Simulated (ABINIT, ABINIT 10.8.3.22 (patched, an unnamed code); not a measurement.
## A GW chain in ABINIT: NbAgO3 (Pm-3m)

How does a plane-wave GW calculation on NbAgO3 (Pm-3m) run from the first input to the gap?

Program: ABINIT 10.8.3.22 (patched build). Level of theory: LDA and many-body steps on it, plane waves. Results are calculated unless marked as measured.

This is a report of a sequence of runs, with most program output left out.

## Step 1: The structure

It takes space group Pm-3m (No. 221, cubic). Conventional cell: a = 4.024 Å, b = 4.024 Å, c = 4.024 Å, α = 90.00°, β = 90.00°, γ = 90.00°. Nearest to Nb lie 6 O at 2.01 Å. Nearest to Ag lie 12 O at 2.85 Å. O has 2 Nb at 2.01 Å nearest. Farther neighbours and most contacts between anions are not listed.

The cell and positions are those that the Materials Project relaxed with its own functionals (PBE, PBE+U or r2SCAN), kept fixed.

## Step 2: Ground state

This step: ABINIT 10.8.3.22 (patched build); DFT, LDA, plane waves, norm-conserving pseudopotentials.

The ground-state density comes first.

The input, run.abi:

```
acell 3*1.0 Angstrom
rprim 
  4.023986000000 0.000000000000 0.000000000000
  0.000000000000 4.023986000000 0.000000000000
  0.000000000000 0.000000000000 4.023986000000
ntypat 3
znucl 41 47 8
natom 5
typat 1 2 3 3 3
xred 
  0.000000000000 0.000000000000 0.000000000000
  0.500000000000 0.500000000000 0.500000000000
  0.500000000000 0.000000000000 0.000000000000
  0.000000000000 0.500000000000 0.000000000000
  0.000000000000 0.000000000000 0.500000000000
pp_dirpath "pseudos"
pseudos "Nb.upf, Ag.upf, O.upf"
ecut 39
ngkpt 6 6 6
nshiftk 1
shiftk 0 0 0
kptopt 1
chksymbreak 0
nband 31
occopt 1
tolvrs 1e-10
nstep 60
prtwf 0
optforces 0
optstress 0
indata_prefix "in"
outdata_prefix "out"
tmpdata_prefix "tmp"
```

On the command line:

```
> abinit run.abi > log
```

Run time: 2.5 min. Hardware: 1 MPI rank of Arm Neoverse V1, shared host; peak memory 0.12 GiB.

Numbers from this step:

```yaml
total_energy: -7263.8295 eV
gap: 1.309 eV
k_of_the_valence_top: 0.5, 0.5, 0
k_of_the_conduction_bottom: 0.5, 0, 0
least_direct_gap: 1.513 eV
```

The gap is indirect, with the least direct gap 0.20 eV higher.

## Step 3: Bands along the symmetry lines

The cheap functional maps the bands first; the places of the edges decide which points the dearer methods must see.

The input, run.abi:

```
acell 3*1.0 Angstrom
rprim 
  4.023986000000 0.000000000000 0.000000000000
  0.000000000000 4.023986000000 0.000000000000
  0.000000000000 0.000000000000 4.023986000000
ntypat 3
znucl 41 47 8
natom 5
typat 1 2 3 3 3
xred 
  0.000000000000 0.000000000000 0.000000000000
  0.500000000000 0.500000000000 0.500000000000
  0.500000000000 0.000000000000 0.000000000000
  0.000000000000 0.500000000000 0.000000000000
  0.000000000000 0.000000000000 0.500000000000
pp_dirpath "pseudos"
pseudos "Nb.upf, Ag.upf, O.upf"
ecut 39
iscf -2
irdden 1
kptopt 0
nkpt 50
kpt 
  0.00000000 0.00000000 0.00000000
  0.00000000 0.06250000 0.00000000
  0.00000000 0.12500000 0.00000000
  0.00000000 0.18750000 0.00000000
  0.00000000 0.25000000 0.00000000
  0.00000000 0.31250000 0.00000000
  0.00000000 0.37500000 0.00000000
  0.00000000 0.43750000 0.00000000
  0.00000000 0.50000000 0.00000000
  0.06250000 0.50000000 0.00000000
  0.12500000 0.50000000 0.00000000
  0.18750000 0.50000000 0.00000000
  0.25000000 0.50000000 0.00000000
  0.31250000 0.50000000 0.00000000
  0.37500000 0.50000000 0.00000000
  0.43750000 0.50000000 0.00000000
  0.50000000 0.50000000 0.00000000
  0.43750000 0.43750000 0.00000000
  0.37500000 0.37500000 0.00000000
  0.31250000 0.31250000 0.00000000
  0.25000000 0.25000000 0.00000000
  0.18750000 0.18750000 0.00000000
  0.12500000 0.12500000 0.00000000
  0.06250000 0.06250000 0.00000000
  0.00000000 0.00000000 0.00000000
  0.06250000 0.06250000 0.06250000
  0.12500000 0.12500000 0.12500000
  0.18750000 0.18750000 0.18750000
  0.25000000 0.25000000 0.25000000
  0.31250000 0.31250000 0.31250000
  0.37500000 0.37500000 0.37500000
  0.43750000 0.43750000 0.43750000
  0.50000000 0.50000000 0.50000000
  0.43750000 0.50000000 0.43750000
  0.37500000 0.50000000 0.37500000
  0.31250000 0.50000000 0.31250000
  0.25000000 0.50000000 0.25000000
  0.18750000 0.50000000 0.18750000
  0.12500000 0.50000000 0.12500000
  0.06250000 0.50000000 0.06250000
  0.00000000 0.50000000 0.00000000
  0.50000000 0.50000000 0.50000000
  0.50000000 0.50000000 0.43750000
  0.50000000 0.50000000 0.37500000
  0.50000000 0.50000000 0.31250000
  0.50000000 0.50000000 0.25000000
  0.50000000 0.50000000 0.18750000
  0.50000000 0.50000000 0.12500000
  0.50000000 0.50000000 0.06250000
  0.50000000 0.50000000 0.00000000
istwfk *1
nband 32
nbdbuf 2
tolwfr 1e-08
nstep 40
prtwf 0
prtvol 0
indata_prefix "in"
outdata_prefix "out"
tmpdata_prefix "tmp"
```

On the command line:

```
> abinit run.abi > log
```

The job ended after 2.8 min (1 MPI rank; peak memory 0.19 GiB).

This step gave:

* gap: 1.309 eV
* k of the valence top: 0.5, 0.5, 0
* k of the conduction bottom: 0, 0.5, 0
* least direct gap: 1.513 eV

The gap is 1.309 eV, as in the run before at this level.

The electronic bands at the labelled points (eV, zero at the top of the highest filled band):

| point | band 22 | band 23 | band 24 | band 25 | band 26 | band 27 | band 28 | band 29 |
| --- | --- | --- | --- | --- | --- | --- | --- | --- |
| Γ | -1.34 | -1.10 | -1.10 | -1.10 | 1.46 | 1.46 | 1.46 | 1.50 |
| halfway | -1.38 | -0.61 | -0.60 | -0.60 | 1.39 | 2.69 | 2.69 | 2.77 |
| X | -1.39 | -0.27 | -0.20 | -0.20 | 1.31 | 3.77 | 3.77 | 4.63 |
| halfway | -1.02 | -0.77 | -0.52 | -0.29 | 2.66 | 3.78 | 4.01 | 4.92 |
| M | -1.30 | -0.63 | -0.63 | 0.00 | 3.80 | 3.80 | 4.55 | 5.24 |
| halfway | -1.12 | -0.75 | -0.63 | -0.58 | 2.64 | 2.72 | 2.98 | 4.00 |
| Γ | -1.34 | -1.10 | -1.10 | -1.10 | 1.46 | 1.46 | 1.46 | 1.50 |
| halfway | -1.24 | -0.85 | -0.24 | -0.24 | 2.76 | 3.44 | 3.44 | 4.41 |
| R | -1.30 | -0.30 | -0.30 | -0.30 | 3.14 | 4.85 | 4.85 | 4.85 |
| halfway | -1.10 | -0.41 | -0.37 | -0.26 | 3.28 | 3.85 | 4.30 | 4.63 |
| X | -1.39 | -0.27 | -0.20 | -0.20 | 1.31 | 3.77 | 3.77 | 4.63 |
| jump to R | -1.30 | -0.30 | -0.30 | -0.30 | 3.14 | 4.85 | 4.85 | 4.85 |
| halfway | -1.29 | -0.37 | -0.37 | -0.14 | 3.88 | 4.18 | 4.18 | 4.92 |
| M | -1.30 | -0.63 | -0.63 | 0.00 | 3.80 | 3.80 | 4.55 | 5.24 |

## Step 4: Empty states on the mesh, 2×2×2 mesh, 60 bands

The sums over transitions need many empty states on a uniform mesh; this step solves for them.

The input, run.abi:

```
acell 3*1.0 Angstrom
rprim 
  4.023986000000 0.000000000000 0.000000000000
  0.000000000000 4.023986000000 0.000000000000
  0.000000000000 0.000000000000 4.023986000000
ntypat 3
znucl 41 47 8
natom 5
typat 1 2 3 3 3
xred 
  0.000000000000 0.000000000000 0.000000000000
  0.500000000000 0.500000000000 0.500000000000
  0.500000000000 0.000000000000 0.000000000000
  0.000000000000 0.500000000000 0.000000000000
  0.000000000000 0.000000000000 0.500000000000
pp_dirpath "pseudos"
pseudos "Nb.upf, Ag.upf, O.upf"
ecut 39
ngkpt 2 2 2
nshiftk 1
shiftk 0 0 0
kptopt 1
chksymbreak 0
iscf -2
irdden 1
istwfk *1
nband 60
nbdbuf 4
tolwfr 1e-09
nstep 60
prtvol 0
indata_prefix "in"
outdata_prefix "out"
tmpdata_prefix "tmp"
```

On the command line:

```
> abinit run.abi > log
```

Elapsed: 33 s, on 1 MPI rank; peak memory 0.08 GiB.

This step gave:

```
gap                                                           : 1.309 eV
k of the valence top                                          : 0.5, 0.5, 0
k of the conduction bottom                                    : 0.5, 0, 0
least direct gap                                              : 1.513 eV
k points computed                                             : 4
lowest point of the top converged band, above the valence top : 30.48 eV
```

On this mesh the gap is 1.309 eV.

## Step 5: Screening, 2×2×2 mesh, 56 bands, screening to 98 eV

The RPA dielectric matrix is built and inverted for each q.

This step: RPA screening on LDA, plane waves, norm-conserving pseudopotentials.

Edit run.abi of step 4 so:

```diff
@@ -23,10 +23,11 @@
 chksymbreak 0
-iscf -2
-irdden 1
 istwfk *1
-nband 60
-nbdbuf 4
-tolwfr 1e-09
-nstep 60
-prtvol 0
+occopt 1
+irdwfk 1
+optdriver 3
+nband 56
+ecuteps 3.6
+inclvkb 2
+awtr 1
+symchi 1
 indata_prefix "in"
```

On the command line:

```
> abinit run.abi > log
```

It took 18 s on 1 MPI rank; peak memory 0.24 GiB.

This step gave:

- ε∞ with local fields, on this mesh, along the program's q direction: 18.37
- the same without local fields: 19.17
- plasma frequency: 32.53 eV
- plane waves in the screening matrix: 147

Local fields lower ε∞ by 4 %. On a Γ-centred mesh this coarse the value itself is usually too large, while a short band sum pulls it down.

## Step 6: Self-energy, 2×2×2 mesh, 56 bands, screening to 98 eV

The self-energy is evaluated for the states that the input lists, and the levels follow from it, in one-shot runs by the linearised quasiparticle equation.

This step: G0W0 on LDA, plane waves, norm-conserving pseudopotentials.

Edit run.abi of step 5 so:

```diff
@@ -26,8 +26,19 @@
 irdwfk 1
-optdriver 3
+optdriver 4
 nband 56
+gwcalctyp 0
+ecutsigx 39
+symsigma 1
+nkptgw 3
+kptgw 
+  0.5000000000 0.5000000000 0.0000000000
+  0.5000000000 0.0000000000 0.0000000000
+  0.0000000000 0.0000000000 0.0000000000
+bdgw 
+  23 27
+  24 28
+  23 28
 ecuteps 3.6
-inclvkb 2
-awtr 1
-symchi 1
+irdscr 1
+ppmodel 1
 indata_prefix "in"
```

On the command line:

```
> abinit run.abi > log
```

Run time: 11 s. Hardware: 1 MPI rank; peak memory 0.28 GiB.

This step gave:

| Item | Value |
| --- | --- |
| G0W0 gap on the points computed | 2.541 eV |
| starting gap on the mesh | 1.309 eV |
| k of the valence top | 0.5, 0.5, 0 |
| k of the conduction bottom | 0.5, 0, 0 |
| Z at the valence top | 0.762 |
| Z at the conduction bottom | 0.807 |
| least direct G0W0 gap on the computed points | 3.075 eV |

The gap on the mesh goes from 1.31 eV to 2.54 eV, a correction of +1.23 eV.

Limits: finite bands, cutoff and mesh; d shell near the gap, gap tends to lie low; no spin-orbit coupling; coarse k mesh. v1 is the top filled band, c1 the lowest empty one. The levels before and after the correction (eV, zero at the valence-band top of each column):

|  | conduction bottom | valence top |
| --- | --- | --- |
| Kohn-Sham | 1.31 | 0.00 |
| G0W0 | 2.54 | 0.00 |

|  | level | energy (eV) |
| --- | --- | --- |
| Kohn-Sham | (0.5 0.5 0) v3-v2 | -0.625 |
| Kohn-Sham | (0.5 0.5 0) v1 | 0.000 |
| Kohn-Sham | (0.5 0.5 0) c1-c2 | 3.797 |
| Kohn-Sham | (0.5 0 0) v2-v1 | -0.205 |
| Kohn-Sham | (0.5 0 0) c1 | 1.309 |
| Kohn-Sham | (0.5 0 0) c2-c3 | 3.766 |
| G0W0 | (0.5 0.5 0) v3-v2 | -1.165 |
| G0W0 | (0.5 0.5 0) v1 | 0.000 |
| G0W0 | (0.5 0.5 0) c1-c2 | 5.132 |
| G0W0 | (0.5 0 0) v2-v1 | -0.534 |
| G0W0 | (0.5 0 0) c1 | 2.541 |
| G0W0 | (0.5 0 0) c2-c3 | 5.088 |

## Step 7: Where the time went

Times are wall times on 1 MPI rank of Arm Neoverse V1, shared host, good to a factor of about two.

| step | time | share | memory (GiB) |
| --- | --- | --- | --- |
| ground state | 2.5 min | 39 % | 0.12 |
| bands along the symmetry lines | 2.8 min | 44 % | 0.19 |
| empty states on the mesh | 33 s | 9 % | 0.08 |
| screening | 18 s | 5 % | 0.24 |
| self-energy | 11 s | 3 % | 0.28 |

## Step 8: Results

```json
{
  "LDA gap": "1.31 eV, indirect",
  "G0W0 gap on the mesh": "2.54 eV",
  "GW settings": "2×2×2 mesh, 56 bands, screening to 98 eV, Godby-Needs plasmon pole",
  "known limits": "not at the basis limit; d shell near the gap, gap tends to lie low; no spin-orbit coupling; coarse k mesh"
}
```

What this shows: G0W0 moves the gap on the mesh from 1.31 eV to 2.54 eV (+1.23 eV), with Z of 0.76 and 0.81 at the edges. Local fields lower the RPA ε∞ on this mesh from 19.17 to 18.37; a Γ-centred mesh this coarse tends to raise both, most where the direct gap is narrow, while a short band sum lowers them. Only 3 of the mesh's irreducible points were corrected, so a valley elsewhere could overtake. Bands and cutoff are finite, so the gap is not at the basis limit. The miss can reach some tenths of an eV and take either sign; the mesh is an error of its own. In the G0W0 run levels were corrected at 3 k points alone, so a gap called «on the mesh» is the least over those, and an edge elsewhere would be missed. The 2×2×2 mesh is coarse for this cell, which bears on the long-range parts of exchange and screening. This is the ideal cubic cell; many perovskites, halides above all, are cubic only on average, and local tilts or off-centring can widen the gap. A d shell, filled or nearly so, lies near the gap. One-shot GW converges very slowly in bands there, not always from below, and on a semilocal start the gap tends to come out low; starts rich in exact exchange can overshoot instead. The many-body steps are scalar-relativistic: spin-orbit coupling is not in them.

[Paths, hosts, dates, memory and timing lines, banners, echoed tables and standing remarks are left out of the program output.]

[Logs are printed without paths, hosts, clocks, repeated set-up lines and the standing remarks that a program may print on its own settings, such as how far it seeks lower states.]

[Runs of the session that timed out or met a known fault of the program may be left out.]

[Hosts, paths, dates, database ids (printed as entryN), source tags and the programs' standing remarks are cut or masked in the printed files.]

[G0W0 gaps are taken among the corrected bands and points alone; a level outside them can change the order at an edge.]

[Where the unnamed code stands beside ABINIT at settings called matched, ABINIT's density can come from a denser mesh and the files from another edition; pairs whose starting gaps differed by over 0.03 eV were left out, so agreement reads better than it is.]
